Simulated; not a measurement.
# ZrSe2 (P-3m1): spin-orbit coupling beyond the local functionals

Aim: the spin-orbit change of the gap of ZrSe2 (P-3m1).

Method: density functionals with and without spin-orbit coupling, plane waves, PAW.

**Experimental background.**

- Gap 1.2 eV: fundamental indirect gap, quoted from earlier experiment; bulk crystal (quoted in “Stress-Tuned Optical Transitions in Layered 1T-MX2 (M= Hf, Zr, Sn; X= S, Se) Crystals”, 2022, arxiv:2210.12074).

This is a report of a sequence of runs, with most program output left out.

**1. The structure**

It takes space group P-3m1 (No. 164, trigonal). Conventional cell: a = 3.766 Å, b = 3.766 Å, c = 6.150 Å, α = 90.00°, β = 90.00°, γ = 120.00°. Nearest to Zr lie 6 Se at 2.69 Å. Se has 3 Zr at 2.69 Å nearest. Farther neighbours and most contacts between anions are not listed.

Structure file:

```cif
data_structure
_symmetry_space_group_name_H-M 'P 1'
_symmetry_Int_Tables_number 1
_cell_length_a 3.7660
_cell_length_b 3.7660
_cell_length_c 6.1500
_cell_angle_alpha 90.000
_cell_angle_beta 90.000
_cell_angle_gamma 120.000
_cell_volume 75.54
loop_
_atom_site_label
_atom_site_type_symbol
_atom_site_fract_x
_atom_site_fract_y
_atom_site_fract_z
_atom_site_occupancy
Zr1 Zr 0.00000 0.00000 0.00000 1
Se2 Se 0.66667 0.33333 0.74195 1
Se3 Se 0.33333 0.66667 0.25805 1
```

Geometry: measured lattice cell, ions relaxed with PBE; the structure entry is the Materials Project's. The runs that relaxed it are not among those shown.

**2. HSE06, 6×6×2 mesh**

This step: DFT, HSE06, plane waves, PAW; PAW set soft_1.

The input, input.yaml:

```yaml
crystal:
  lattice:
    - [3.766, 0.0, 0.0]
    - [-1.883, 3.261452, 0.0]
    - [0.0, 0.0, 6.15]
  atoms:
    - { symbol: Zr, position: [0.0, 0.0, 0.0] }
    - { symbol: Se, position: [0.6666666667, 0.3333333333, 0.7419461872] }
    - { symbol: Se, position: [0.3333333333, 0.6666666667, 0.2580538128] }
kpoints:
  mp_grid: { grid: [6, 6, 2] }
  band_path:
    path:
      - [0.0, 0.0, 0.0]
      - [0.49999998, 3.0e-08, 0.0]
      - [0.33333332, 0.33333337, 0.0]
      - [0.0, 0.0, 0.5]
      - [0.49999998, 3.0e-08, 0.5]
      - [0.33333332, 0.33333337, 0.5]
    npoints: 1
hamiltonian:
  xc: hse06
  pseudopotentials: { kind: paw, paw: { folder: soft_1 } }
scf:
  occupations: { method: fixed }
  n_extra_bands: 5
output:
  eigenvalues: true
```

Run with:

```console
dft run input.yaml --threads 3 --pin off --max-ram 92160MiB --backend cuda --events-out ev --progress --plain --runs-dir out --devices 1 --max-vram 13GiB
```

Elapsed: 16 s, on 1 × NVIDIA H100 80GB HBM3 (shared by 6 runs) with 3 threads of AMD EPYC 7R13 (Zen 3), shared host; peak memory 1.3 GiB; 20 s of CPU time.

This step gave:

- gap: 0.8483 eV
- valence top at: Γ
- conduction bottom at: L
- least direct gap: 1.777 eV
- exact-exchange fraction: 0.25

The gap is indirect, with the least direct gap 0.93 eV higher.

**3. HSE06+SOC, 6×6×2 mesh**

The many-body steps leave out spin-orbit coupling, so its effect is taken from a two-component run, with twice the bands.

This step: DFT, HSE06 with spin-orbit coupling, plane waves, PAW; PAW set soft_1.

input.yaml: that of step 2 with these lines changed.

```diff
@@ -22,6 +22,9 @@
   xc: hse06
-  pseudopotentials: { kind: paw, paw: { folder: soft_1 } }
+  pseudopotentials: { kind: paw_fr, paw: { folder: soft_1 } }
 scf:
-  occupations: { method: fixed }
-  n_extra_bands: 5
+  occupations: { method: fermi_dirac, width: 0.02 }
+  n_extra_bands: 10
+magnetization:
+  noncollinear: true
+  spin_orbit: true
 output:
```

Elapsed: 53 s, on 1 × NVIDIA H100 80GB HBM3 (shared by 6 runs) with 3 threads; peak memory 1.9 GiB; 92 s of CPU time.

Numbers from this step:

* gap: 0.6869 eV
* valence top at: Γ
* conduction bottom at: L
* least direct gap: 1.597 eV
* exact-exchange fraction: 0.25

The gap stands −0.16 eV against HSE06.

**4. Together**

Times are wall times on 1 × NVIDIA H100 80GB HBM3 (shared by 6 runs) with 3 threads of AMD EPYC 7R13 (Zen 3), shared host, good to a factor of about two.

```
level  gap (eV)  with coupling (eV)  change (eV)  time  with coupling
HSE06      0.85                0.69        −0.16  16 s           53 s
```

**5. Results**

| Property | Result |
| --- | --- |
| HSE06 | 0.85 eV |
| HSE06+SOC | 0.69 eV |

What this shows: Spin-orbit coupling changes the gap by −0.16 eV and the least direct gap by −0.18 eV. Against experiment, by HSE06+SOC: the gap of 0.69 eV lies −0.51 eV from the measured 1.2 eV (indirect, quoted 2022). The lattice is static and excitons are left out.

[Paths, hosts, dates, memory and timing lines, banners, echoed tables and standing remarks are left out of the program output.]

[Logs are printed without paths, hosts, clocks, repeated set-up lines and the standing remarks that a program may print on its own settings, such as how far it seeks lower states.]

[Runs of the session that timed out or met a known fault of the program may be left out.]

[Cells called generated may have been cut or substituted from an entry of the Crystallography Open Database or the Materials Project.]

[Hosts, paths, dates, database ids (printed as entryN), source tags and the programs' standing remarks are cut or masked in the printed files.]
